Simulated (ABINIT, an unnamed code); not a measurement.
# A GW chain in ABINIT: BAs (P6_3mc)

Aim: the G0W0 gap of BAs (P6_3mc) on LDA, step by step.

Calculated with ABINIT 10.8.3; LDA and many-body steps on it, plane waves.

## 1. Starting point

Symmetry: P6_3mc, No. 186, hexagonal system. The conventional cell has a = 3.391 Å, b = 3.391 Å, c = 5.610 Å, α = 90.00°, β = 90.00°, γ = 120.00°. Nearest to B lie 4 As at 2.08 to 2.10 Å. Nearest to As lie 4 B at 2.08 to 2.10 Å. Farther neighbours are not listed.

The cell and positions are those that the Materials Project relaxed with its own functionals (PBE, PBE+U or r2SCAN), kept fixed. This is not the form that BAs usually takes at ambient conditions.

## 2. Ground state

This step: ABINIT 10.8.3; DFT, LDA, plane waves, norm-conserving pseudopotentials.

The ground-state density comes first.

File run.abi:

```
acell 3*1.0 Angstrom
rprim 
  3.390934005812 -0.000000000003 0.000000000000
  -1.695467002904 2.936634991591 0.000000000000
  0.000000000000 0.000000000000 5.609546000000
ntypat 2
znucl 5 33
natom 4
typat 1 1 2 2
xred 
  0.333333333333 0.666666666667 0.374676000000
  0.666666666667 0.333333333333 0.874676000000
  0.333333333333 0.666666666667 0.000323000000
  0.666666666667 0.333333333333 0.500323000000
pp_dirpath "pseudos"
pseudos "B.upf, As.upf"
ecut 44
ngkpt 6 6 4
nshiftk 1
shiftk 0 0 0
kptopt 1
chksymbreak 0
nband 32
occopt 1
tolvrs 1e-10
nstep 60
prtwf 0
optforces 0
optstress 0
indata_prefix "in"
outdata_prefix "out"
tmpdata_prefix "tmp"
```

On the command line:

```sh
$ OMP_NUM_THREADS=1 mpirun -n 4 abinit run.abi > log
```

Numbers of over 12 decimals in the logs are rounded to 6 here.

The program printed:

```text
.Version 10.8.3 of ABINIT. v10.8.2 released Aug 2026.

 Symmetries : space group P6_3 m c (#186); Bravais hP (primitive hexag.)
================================================================================
 Values of the parameters that define the memory need of the present run
     intxc =       0    ionmov =       0      iscf =       7    lmnmax =       6
     lnmax =       6     mgfft =      64  mpssoang =       3    mqgrid =    3166
     natom =       4  nloc_mem =       1    nspden =       1   nspinor =       1
    nsppol =       1      nsym =      12    n1xccc =    2501    ntypat =       2
    occopt =       1   xclevel =       1
-    mband =          32        mffmem =           1         mkmem =           6
       mpw =        5276          nfft =      102400          nkpt =          21
================================================================================
  Rough estimation (10% accuracy) of disk space for files :
================================================================================

--------------------------------------------------------------------------------
------------- Echo of variables that govern the present computation ------------
--------------------------------------------------------------------------------
 -outvars: echo values of preprocessed input variables --------
            acell      1.8897261259E+00  1.8897261259E+00  1.8897261259E+00 Bohr

      chksymbreak           0
             ecut      4.40000000E+01 Hartree
-          fftalg         312

              ixc       -1012
              kpt      0.00000000E+00  0.00000000E+00  0.00000000E+00
                       1.66666667E-01  0.00000000E+00  0.00000000E+00
                       3.33333333E-01  0.00000000E+00  0.00000000E+00
                       5.00000000E-01  0.00000000E+00  0.00000000E+00
                       1.66666667E-01  1.66666667E-01  0.00000000E+00
                       3.33333333E-01  1.66666667E-01  0.00000000E+00
                       3.33333333E-01  3.33333333E-01  0.00000000E+00
                       0.00000000E+00  0.00000000E+00  2.50000000E-01
                       1.66666667E-01  0.00000000E+00  2.50000000E-01
   [... 10 further rows ...]
                       3.33333333E-01  1.66666667E-01  5.00000000E-01
                       3.33333333E-01  3.33333333E-01  5.00000000E-01
         kptrlatt        6    0    0      0    6    0      0    0    4
          kptrlen      3.84476195E+01
P           mkmem           6
            natom           4
            nband          32
            ngfft          40      40      64
             nkpt          21
            nstep          60
             nsym          12
           ntypat           2
              occ      2.000000  2.000000  2.000000  2.000000  2.000000  2.000000
                       2.000000  2.000000  2.000000  2.000000  2.000000  2.000000
                       2.000000  2.000000  2.000000  2.000000  2.000000  2.000000
                       2.000000  2.000000  2.000000  2.000000  2.000000  2.000000
                       2.000000  2.000000  0.000000  0.000000  0.000000  0.000000
                       0.000000  0.000000
        optforces           0
        optstress           0
            prtwf           0
            rprim      3.3909340058E+00 -3.0000000000E-12  0.0000000000E+00
[...]
spgroup         186

           tolvrs      1.00000000E-10

             xred      3.3333333333E-01  6.6666666667E-01  3.7467600000E-01
[...]
znucl        5.00000   33.00000

================================================================================

 chkinp: Checking input parameters for consistency.

================================================================================
== DATASET  1 ==================================================================
-   mpi_nproc: 4, omp_nthreads: 1 (-1 if OMP is not activated)

--- !DatasetInfo
iteration_state: {dtset: 1, }
dimensions: {natom: 4, nkpt: 21, mband: 32, nsppol: 1, nspinor: 1, nspden: 1, mpw: 5276, }
cutoff_energies: {ecut:  44.0, pawecutdg:  -1.0, }
electrons: {nelect:   5.20000000E+01, charge:   0.00000000E+00, occopt:   1.00000000E+00, tsmear:   1.00000000E-02, }

 Real(R)+Recip(G) space primitive vectors, cartesian coordinates (Bohr,Bohr^-1):
 R(1)=  6.4079366  0.0000000  0.0000000  G(1)=  0.1560565  0.0900992  0.0000000
 R(2)= -3.2039683  5.5494359  0.0000000  G(2)=  0.0000000  0.1801985  0.0000000
 R(3)=  0.0000000  0.0000000 10.6005056  G(3)=  0.0000000  0.0000000  0.0943351
 Unit cell volume ucvol=  3.7695857E+02 bohr^3
 Angles (23,13,12)=  9.00000000E+01  9.00000000E+01  1.20000000E+02 degrees

 getcut: wavevector=  0.0000  0.0000  0.0000  ngfft=  40  40  64
         ecut(hartree)=     44.000   => boxcut(ratio)=   2.02191

--- Pseudopotential description ------------------------------------------------
- B Generated using ONCVPSP code by D. R. Hamann
-  5.00000   3.00000  180309                  znucl, zion, pspdat
12 -1012 1 -1 1498                            pspcod,pspxc,lmax,lloc,mmax
     nproj     2     2     0
  pspatm : epsatm=    3.19369156
         --- l  ekb(1:nproj) -->
[...]
pspatm: atomic psp has been read  and splines computed

- As Generated using ONCVPSP code by D. R. Hamann
- 33.00000  23.00000  180309                  znucl, zion, pspdat
12 -1012 2 -1 1326                            pspcod,pspxc,lmax,lloc,mmax
     nproj     2     2     2
  pspatm : epsatm=   24.70505022
         --- l  ekb(1:nproj) -->
[...]
pspatm: atomic psp has been read  and splines computed

   2.90146914E+03                                ecore*ucvol(ha*bohr**3)
--------------------------------------------------------------------------------

_setup2: Arith. and geom. avg. npw (full set) are    5254.507    5254.493

================================================================================

--- !BeginCycle
iteration_state: {dtset: 1, }
solver: {iscf: 7, nstep: 60, nline: 4, wfoptalg: 0, }
tolerances: {tolvrs: 1.00E-10, }

     iter   Etot(hartree)      deltaE(h)  residm     vres2
 ETOT  1  -619.06847670366    -6.191E+02 1.267E+00 6.072E+02
 ETOT  2  -622.43175411158    -3.363E+00 4.172E-02 6.649E+02
 ETOT  3  -622.54524826417    -1.135E-01 1.986E-02 3.946E+01
 ETOT  4  -622.55090848382    -5.660E-03 5.668E-03 3.097E+00
 ETOT  5  -622.55136419845    -4.557E-04 1.199E-03 6.880E-02
 ETOT  6  -622.55137560829    -1.141E-05 1.228E-03 6.428E-04
 ETOT  7  -622.55137553928     6.901E-08 6.626E-04 1.108E-03
 ETOT  8  -622.55137573077    -1.915E-07 5.640E-04 2.035E-05
 ETOT  9  -622.55137573435    -3.573E-09 2.952E-04 3.076E-07
 ETOT 10  -622.55137573439    -3.922E-11 2.150E-04 3.536E-10
 ETOT 11  -622.55137573436     2.262E-11 1.120E-04 2.581E-12

 At SCF step   11       vres2   =  2.58E-12 < tolvrs=  1.00E-10 =>converged.

--- !ResultsGS
iteration_state: {dtset: 1, }
comment   : Summary of ground state results
lattice_vectors:
- [  6.4079366,  -0.0000000,   0.0000000, ]
- [ -3.2039683,   5.5494359,   0.0000000, ]
- [  0.0000000,   0.0000000,  10.6005056, ]
lattice_lengths: [   6.40794,    6.40794,   10.60051, ]
lattice_angles: [ 90.000,  90.000, 120.000, ] # degrees, (23, 13, 12)
lattice_volume:   3.7695857E+02
convergence: {deltae:  2.262E-11, res2:  2.581E-12, residm:  1.120E-04, diffor:  0.000E+00, }
etotal    :  -6.22551376E+02
entropy   :   0.00000000E+00
fermie    :   2.81918995E-01
cartesian_stress_tensor: null
pressure_GPa: null
xred      :
- [  3.3333E-01,   6.6667E-01,   3.7468E-01,  B]
- [  6.6667E-01,   3.3333E-01,   8.7468E-01,  B]
- [  3.3333E-01,   6.6667E-01,   3.2300E-04, As]
- [  6.6667E-01,   3.3333E-01,   5.0032E-01, As]
cartesian_forces: null
force_length_stats: {min: null, max: null, mean: null, }

 Integrated electronic density in atomic spheres:
 ------------------------------------------------
 Atom  Sphere_radius  Integrated_density
[...]
4        2.00000         20.44588135
================================================================================

 ----iterations are completed or convergence reached----

 Mean square residual over all n,k,spin=   18.923E-08; max=  11.198E-05
 reduced coordinates (array xred) for    4 atoms
       0.333333333333      0.666666666667      0.374676000000
       0.666666666667      0.333333333333      0.874676000000
       0.333333333333      0.666666666667      0.000323000000
       0.666666666667      0.333333333333      0.500323000000
 rms dE/dt=  0.0000E+00; max dE/dt=  0.0000E+00; dE/dt below (all hartree)
    1       0.000000000000      0.000000000000      0.000000000000
    2       0.000000000000      0.000000000000      0.000000000000
    3       0.000000000000      0.000000000000      0.000000000000
    4       0.000000000000      0.000000000000      0.000000000000

 cartesian coordinates (angstrom) at end:
    1      1.33e-12     1.957757     2.101762
    2      1.695467     0.978878     4.906535
    3      1.33e-12     1.957757     0.00181188
    4      1.695467     0.978878     2.806585
 length scales=  1.889726125908  1.889726125908  1.889726125908 bohr
              =  1.000000000000  1.000000000000  1.000000000000 angstroms
 prteigrs : about to open file out_EIG
 Fermi (or HOMO) energy (hartree) =   0.28192   Average Vxc (hartree)=  -0.41935
 Eigenvalues (hartree) for nkpt=  21  k points:
 kpt#   1, nband= 32, wtk=  0.00694, kpt=  0.0000  0.0000  0.0000 (reduced coord)
  -6.50709   -6.50709   -4.44485   -4.44480   -4.44469   -4.44469   -4.44463   -4.44463
  -1.04557   -1.04547   -1.04541   -1.04541   -1.04534   -1.04534   -1.04486   -1.04486
  -1.04460   -1.04460   -0.28432   -0.18537   -0.04104    0.20741    0.20741    0.26916
   0.28192    0.28192    0.35647    0.38166    0.38166    0.39325    0.45341    0.48900
 prteigrs : prtvol=0 or 1, do not print more k-points.

--- !EnergyTerms
iteration_state     : {dtset: 1, }
comment             : Components of total free energy in Hartree
kinetic             :  2.76065618368876E+02
hartree             :  2.50555564782382E+02
xc                  : -6.44025317081094E+01
Ewald energy        : -2.83057176659682E+02
psp_core            :  7.69705046126129E+00
local_psp           : -6.57034005743134E+02
non_local_psp       : -1.52375895235958E+02
total_energy        : -6.22551375734364E+02
total_energy_eV     : -1.69404859430746E+04
band_energy         : -9.96814051094265E+01

== END DATASET(S) ==============================================================
================================================================================

 -outvars: echo values of variables after computation  --------
           etotal     -6.2255137573E+02
            nband          32
             nkpt          21
          spgroup         186
 [... the other variables as echoed above ...]

 Calculation completed.
```

The job ended after 34 s (4 MPI ranks of Arm Neoverse V2, shared host; peak memory 0.37 GiB; 2.3 min of CPU time).

Numbers from this step:

```yaml
total_energy: -16940.4859 eV
gap: 1.102 eV
k_of_the_valence_top: 0, 0, 0
k_of_the_conduction_bottom: 0.5, 0, 0
least_direct_gap: 2.029 eV
```

The gap is indirect, with the least direct gap 0.93 eV higher.

(Part 1 of 3 ends here.)

[Paths, hosts, dates, memory and timing lines, banners, echoed tables and standing remarks are left out of the program output.]

[Logs are printed without paths, hosts, clocks, repeated set-up lines and the standing remarks that a program may print on its own settings, such as how far it seeks lower states.]

[Runs of the session that timed out or met a known fault of the program may be left out.]

[Hosts, paths, dates, database ids (printed as entryN), source tags and the programs' standing remarks are cut or masked in the printed files.]

[G0W0 gaps are taken among the corrected bands and points alone; a level outside them can change the order at an edge.]

[Where the unnamed code stands beside ABINIT at settings called matched, ABINIT's density can come from a denser mesh and the files from another edition; pairs whose starting gaps differed by over 0.03 eV were left out, so agreement reads better than it is.]
